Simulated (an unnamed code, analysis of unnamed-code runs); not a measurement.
# Sb_C (−1) in a 54-atom cell of SiC (F-43m), part 2 of 2

How does the lattice of SiC (F-43m) respond to Sb_C at charge −1, and which states lie at the filling edge? The model is a cell of 54 host atoms with 1 C taken out and 1 Sb put in.

unnamed code; plane-wave PAW DFT, PBE; relaxation and single points of a defect supercell at fixed charge in a uniform background.

So far. Step 2 (Relaxation, PBE): Among the atoms that came to bonding distance: Si29–Si7 2.52 Å (from 3.10); Si29–Si19 2.52 Å (from 3.10); Si29–Si25 2.52 Å (from 3.10).

## (3) Single point on the relaxed structure

Level of this step: plane-wave PAW DFT, PBE; single point of a charged defect supercell on the structure relaxed with PBE; PAW set soft_1 (unnamed code).

The relaxed structure is kept and the sampling changed to a 2×2×2 shifted mesh. This run also reports how far each state near the gap is spread.

The sampling is now a 2×2×2 shifted mesh.

qm1.point/input.yaml

```yaml
crystal:
  checkpoint: "../qm1.relax_smeared.run"
  host: checkpoint
total_charge: -1
basis:
  ecutwfc: 420
  xc_grid: 2
hamiltonian:
  xc: pbe
  pseudopotentials: { kind: paw, paw: { folder: soft_1 } }
kpoints:
  mp_grid: { grid: [2, 2, 2], shift: [0.5, 0.5, 0.5] }
scf:
  occupations: { method: fermi_dirac, width: 0.01 }
  max_iter: 100
output:
  forces: true
  eigenvalues: true
  charged_corrections:
    epsilon: 7.06
    static_epsilon: 10.43
    defect_position: [0.416667, 0.416667, 0.416667]
  eigenstates: { localisation: true }
  populations: true
  band_densities: [{ bands: [v1, v1] }, { bands: [c1, c1] }]
  write_density: true
  write_potential: true
  volumetric_format: npy
  elf: true
checkpoint:
  read: "../qm1.relax_smeared.run"
  write: "../qm1.point.run"
  compress: false
  write_wavefunctions: false
  write_every: 100000
```

The run is started by

```console
> dft run input.yaml --threads 4 --pin off --max-ram 7536MiB --backend cpu --events-out ev --progress --plain --runs-dir out
```

Numbers of over 12 decimals in the logs are rounded to 6 here.

The log of the run:

```text
[...]
Warning: at least one further symmetry operation maps every atom of the structure, as the run holds it, onto an atom to within 2.03e-5 (fractional), and is not used: no operation is sought that the atoms, as the run holds them, miss by more than 2.00e-5, [...]
crystal.checkpoint: the structure is that of <dir>, a `relax` run, at its step 13: its result, under pbe at a charge of -1 e; 54 atoms read, 0 with a starting moment; crystal.structure_sha256 for this input is
[...]
Crystal: 54 atoms, lattice volume = 566.950 Å³
Basis set: ecut = 420 eV, 11017 PW (Γ), exchange–correlation on 128×128×128 points (8 copies of the dense FFT grid, shifted against one another)
Bands: 168, of which v1, the nominal top of the filled ones, is band 114 counted from 1 (113 counted from 0)
Symmetry: 1 space group operations
[...]
k-points: 4 of 8 (time reversal used)
[...]
iter 1 solved again at ethr=7.65e-4 eV; its pass at ethr=3.10e-3 eV (dr2=1.74e0 eV) is discarded
[...]
SCF iter   8: F=-30167.222323 eV  HF=-30167.222323 eV  |F-HF|=1.10e-9  |Δ(HF+E_count)|=   5.58e-9  Δρ=1.14e-6  dr2=6.84e-9  ethr=4.39e-11  ⟨swp⟩=13.0  Hψ=4878  notcnv=0
SCF 1 converged in 8 iterations: F = -30167.222323 eV  dr2 = 6.84e-9
[...]
SCF converged after 8 iterations
Free energy (F): -30167.222323 eV
[...]
Internal energy: -30167.222323 eV  (E = F + TS)
E sigma→0 (E₀):  -30167.222323 eV
Fermi energy:    11.679272 eV
[...]
--- Forces (eV/Å), atoms counted from 1 ---
  atom   1  Si    -0.17575875    -0.17430890     0.05641770
  atom   2  C     -0.05722007    -0.05547905     0.22454845
  [... 7 atoms left out ...]
  atom  10  C      0.14916379     0.27463571     0.16182058
  [... 5 atoms left out ...]
  atom  16  C     -0.15788258     0.24954162    -0.14013340
  [... 10 atoms left out ...]
  atom  27  Si    -0.36605142    -0.36905342    -0.50131418
  atom  28  Sb     0.25473401     0.24771180    -0.16160531
  atom  29  Si    -0.74032503    -0.74359947     0.73337502
  [... 3 atoms left out ...]
  atom  33  Si     0.43798160    -0.35455879     0.34353106
  atom  34  C     -0.13393929     0.16530710    -0.23937632
  [... 5 atoms left out ...]
  atom  40  C      0.24837506    -0.15574044    -0.14117855
  [... 4 atoms left out ...]
  atom  45  Si    -0.35359882     0.43565456     0.34540173
  atom  46  C      0.16619205    -0.13404063    -0.23944643
  [... 8 atoms left out ...]
  max |Σ_I F_I| component: 1.87e-5 eV/Å
--- Charged-cell corrections in eV (Makov–Payne, q = -1.000 e, ε = 7.060 of the electrons, 10.430 with the ions) ---
[...]
E_corr1          = +0.355884  (monopole, q²α_M/2εL)
  F Makov-Payne    = n/a  (the rows are of the electrons' constant alone; dft place-levels tells what screens the charge)
[...]
--- Band table (eV) ---
[...]
[... further k-points left out ...]
--- Löwdin populations: 54 sites ---
  site symbol       q [e]
     0     Si      3.0201
     1      C      4.9415
  [... 7 atoms left out ...]
     9      C      4.9401
  [... 5 atoms left out ...]
    15      C      4.9402
  [... 10 atoms left out ...]
    26     Si      3.2678
    27     Sb     14.6769
    28     Si      3.3033
  [... 3 atoms left out ...]
    32     Si      3.2672
    33      C      4.9392
  [... 5 atoms left out ...]
    39      C      4.9403
  [... 4 atoms left out ...]
    44     Si      3.2671
    45      C      4.9393
  [... 8 atoms left out ...]
  spilling = 0.010431 (of n_electrons = 228.000000)
--- Band densities, each state counted as filled ---
  window                                       electrons  max residual (eV)  cut levels
  bands: [v1, v1]                               2.000000             1.8e-9           0
  bands: [c1, c1]                               2.000000             4.3e-4           0
```

Run time: 31 s. Hardware: 4 threads of Arm Neoverse V1, shared host; peak memory 2 GiB.

Reading the cycles: dr2 is the Hartree energy of the density residual (eV), the measure of convergence; HF is the Harris–Foulkes estimate of the energy, which meets the free energy F at convergence.

Under PBE at a 2×2×2 shifted mesh the largest force component on this structure is 0.93 eV/Å, so it isn't at rest in these settings.

States next to the filling edge at the first k-point, on the run's own zero (eigenstates.tsv). The participation number counts the atoms that a state is spread over, of 54; bands count from 0.

```tsv
spin	band	energy (eV)	occupation	participation	largest share on	share
both	108	9.400	2.00	30.8	C14	0.06
both	109	9.440	2.00	30.0	C6	0.05
both	110	9.812	2.00	12.1	Sb28	0.19
both	111	10.378	2.00	12.8	Sb28	0.18
both	112	10.555	2.00	13.6	Sb28	0.15
both	113	11.318	2.00	20.7	Si29	0.12
both	114	12.040	0.00	45.6	Si27	0.04
both	115	12.173	0.00	47.6	Si3	0.04
both	116	12.639	0.00	47.3	Si5	0.04
both	117	12.855	0.00	45.5	Si5	0.04
both	118	12.897	0.00	48.2	Si35	0.03
```

Under PBE at the first k-point of a 2×2×2 shifted mesh, the highest filled state is spread over 21 of 54 atoms, and the lowest empty one, 0.72 eV above it, is spread over 46 of 54 atoms.

Valence electrons by atom (Löwdin), nearest atoms first, with the excess over far atoms of the same element, which can also hold differences between inequivalent host sites (the log counts sites from 0):

```tsv
atom	distance from the centre (Å)	electrons	excess
Sb28	0.15	14.677	-
Si33	2.23	3.267	0.247
Si45	2.24	3.267	0.247
Si27	2.24	3.268	0.247
Si29	2.53	3.303	0.283
C34	3.15	4.939	0.005
C46	3.15	4.939	0.005
C16	3.15	4.940	0.006
```

Smooth density of the highest filled band in the ac plane at fractional y = 0.417, through the centre, with atoms of C and Sb within 0.45 Å of it.

Values in Å⁻³, 13 rows by 16 columns, each cell a mean:
```
0.002 0.001 0.002 0.002 0.003 0.003 0.004 0.003 0.001 0.002 0.003 0.001 0.001 0.002 0.003 0.002
0.002 0.001 0.003 0.004 0.002 0.002 0.002 0.001 0.001 0.001 0.001 0.001 0.001 0.001 0.001 0.001
0.013 0.024 0.014 0.002 0.002 0.017 0.023 0.010 0.003 0.001 0.002 0.004 0.004 0.002 0.002 0.005
0.009 0.031 0.057 0.015 0.005 0.020 0.054 0.019 0.006 0.005 0.002 0.005 0.006 0.004 0.002 0.007
0.006 0.002 0.011 0.006 0.003 0.004 0.007 0.006 0.002 0.007 0.006 0.001 0.002 0.002 0.001 0.006
0.002 0.001 0.001 0.002 0.013 0.026 0.020 0.006 0.002 0.003 0.004 0.001 0.000 0.001 0.001 0.001
0.001 0.002 0.001 0.001 0.011 0.018 0.014 0.015 0.006 0.001 0.002 0.002 0.002 0.001 0.001 0.001
0.003 0.005 0.005 0.001 0.002 0.003 0.006 0.007 0.003 0.001 0.002 0.005 0.005 0.004 0.001 0.001
0.002 0.002 0.002 0.002 0.003 0.004 0.004 0.005 0.006 0.006 0.005 0.003 0.002 0.001 0.002 0.003
0.010 0.002 0.001 0.001 0.002 0.003 0.004 0.005 0.007 0.007 0.005 0.001 0.001 0.001 0.003 0.010
0.012 0.007 0.001 0.001 0.002 0.003 0.002 0.001 0.002 0.002 0.001 0.004 0.003 0.002 0.001 0.004
0.007 0.014 0.006 0.002 0.001 0.004 0.008 0.003 0.001 0.001 0.001 0.006 0.009 0.003 0.001 0.002
0.010 0.020 0.015 0.006 0.003 0.004 0.012 0.006 0.001 0.003 0.003 0.001 0.005 0.007 0.003 0.005
```
Columns run along a (9.3 Å), rows up along c (9.3 Å). Atoms in or near the plane, at fractional coordinates: C at (0.08, 0.09), C at (0.08, 0.42), C at (0.07, 0.75), C at (0.42, 0.07), Sb at (0.41, 0.44), C at (0.42, 0.75), C at (0.76, 0.07), C at (0.76, 0.42), C at (0.75, 0.75).

Smooth density of the lowest empty band in the ac plane at fractional y = 0.417, through the centre, with atoms of C and Sb within 0.45 Å of it.

Ten steps, logarithmic in the rise over the least value, from '_' (0.02 × 1e-2 Å⁻³) to '@' (4.68 × 1e-2 Å⁻³), each cell a mean:
```
++++==--====++++++--::------==++**++==----====--==++
++====------======--....::::::--==++==::::::::::::==
====----====----====::__..::::..::::::......::..__..
--++++::==++==::==**++::::::::..__::----::..::::::..
==**%%##--------**%%%%++++==--::::--==++==--::--====
**##@@@@##==----**@@@@%%##**++==----++++++==--====++
****##@@%%**====++##@@%%****++++==--====++==--==++++
++++==++**++------++****++==++++==--::--====--==++++
++++--::::::..------------::--====--::::::----==++++
++====--::..--==++++--..____..::----::::::::----==++
====--------==++******==::..__..::::::::::::::----==
====--::::--==++****++++==::____..--==--....::::::--
==++==--::::--==++++**==--::..__..==++++::........::
==++****==....--====++**--::::__..--++**++--::....::
==++**##**--::--==++++**++====::..::==****++==::::--
==++++**++==----++++********++==------==++++==----==
++==--::::--======++********++====----::::::::::--==
**++==::..::--========++++++==--::----::....__..--++
****==--::::::::--==----------....::--::........::==
****++--::::::::--++++==::::::..::==++==....::::..--
++##**--..::::..--**####++::::::--++****==....::::::
==**##**++==--::::++####**==------==**##**==::::----
++##%%%%##**++==--==******========--++++****==--====
++****####****++==--==++======++++==--==++++++====++
```
Columns run along a (9.3 Å), rows up along c (9.3 Å). Atoms in or near the plane, at fractional coordinates: C at (0.08, 0.09), C at (0.08, 0.42), C at (0.07, 0.75), C at (0.42, 0.07), Sb at (0.41, 0.44), C at (0.42, 0.75), C at (0.76, 0.07), C at (0.76, 0.42), C at (0.75, 0.75).

Valence density in the ac plane at fractional y = 0.417, through the centre, with atoms of C and Sb within 0.45 Å of it. It is the smooth field of the valence electrons, not physical close to the nuclei.

Ten steps, logarithmic in the rise over the least value, from '0' (0 e/Å³) to '9' (12 e/Å³), each cell a mean:
```
22332222223333322223333322
22211122222111122222111122
33210012333200012332100023
44321012344320002344210013
55542112355542112455421013
55554222355554212455543223
45554322345554322355554323
34444322233444322334444322
22322222222222222223333221
22111112322111122222111122
33210012343210012332100012
44320013577531002344310013
55532013589852112455431113
55553212489974212355543223
45554322358975322345554323
34444322334654332234444322
23333322222332222223333322
22211122222111122222211122
33210012332100012332210013
44320012343210002344310013
45542112355431002355431013
45554212355543212355543113
45554322345554322345554322
34444332234554322234554322
```
Columns run along a (9.3 Å), rows up along c (9.3 Å). Atoms in or near the plane, at fractional coordinates: C at (0.08, 0.09), C at (0.08, 0.42), C at (0.07, 0.75), C at (0.42, 0.07), Sb at (0.41, 0.44), C at (0.42, 0.75), C at (0.76, 0.07), C at (0.76, 0.42), C at (0.75, 0.75).

From the caveats of place-levels on the PBE run of this state at a 2×2×2 shifted mesh, each cut to its opening words:

- charge −1: it parts from the run at its places by a charge that spreads by about 2.6 Å along one vector (1.3 Å or more is wide), by its potential at epsilon 7.06, taken [...]
- charge −1: its alignment with the host at atomic sites is doubtful: the mean over the far sites moves by +0.1295 eV from their farther parts to their nearer, more than [...]
- charge −1: the host's ions (past the first shell or, of a walk that freed a part, those that it held) aren't shown at rest: they stand up to 0.099 Å off their sites, 3.91 [...]

## (4) Results

```
charge                                                                 : −1
total moment                                                           : none, the run has no spin polarisation
energy gained in the first finished relaxation of this state as set up : 15.79 eV, from the randomly displaced start
largest displacement from the ideal sites                              : 0.63 Å
neighbours of Sb28                                                     : Si 2.30, Si 2.30, Si 2.30, Si 2.38, C 3.05, C 3.05, C 3.05 Å
move of Sb28 off its site                                              : 0.15 Å
highest filled state at the first k-point                              : spread over 21 of 54 atoms
lowest empty state at the first k-point                                : 0.72 eV above it, spread over 46 of 54 atoms
```

**Reading.** At charge −1 the cell relaxes by 15.79 eV from its start (a figure that depends in part on that start) in its first finished relaxation; after the last one (PBE) atoms stand up to 0.63 Å from the ideal sites; at the first k-point the highest filled state is spread over 21 of 54 atoms and the lowest empty one lies 0.72 eV above it. place-levels (PBE) holds charge −1 at 0 μB (lowest) and 2 μB (0.41 eV over the lowest). The energy fell by 15.791 eV from the randomly displaced start; against the sites as typed, Si29 ends farthest off, by 0.63 Å, once the mean shift is taken out. Against a neutral run at the same places, place-levels reads the difference in charge as wide (2.61 Å where it is widest against the cell, wide from 1.31 Å); the carrier so read can be that of either run. What this leaves open: PBE makes the gap too small and tends to spread out bound carriers; spin–orbit coupling, which can matter with heavy atoms, is left out; force components of up to 0.93 eV/Å remain in a run at the final settings.

[Logs are printed without paths, hosts, clocks, repeated set-up lines and the standing remarks that a program may print on its own settings, such as how far it seeks lower states.]

[Hosts, paths, dates, database ids (printed as entryN), source tags and the programs' standing remarks are cut or masked in the printed files.]

[A defect's name tells the site on which it was built; relaxed atoms can leave that site.]

[For some hosts the program warned that the k-mesh of the response run may be too coarse for force constants and the static dielectric constant; such warnings are not shown here.]
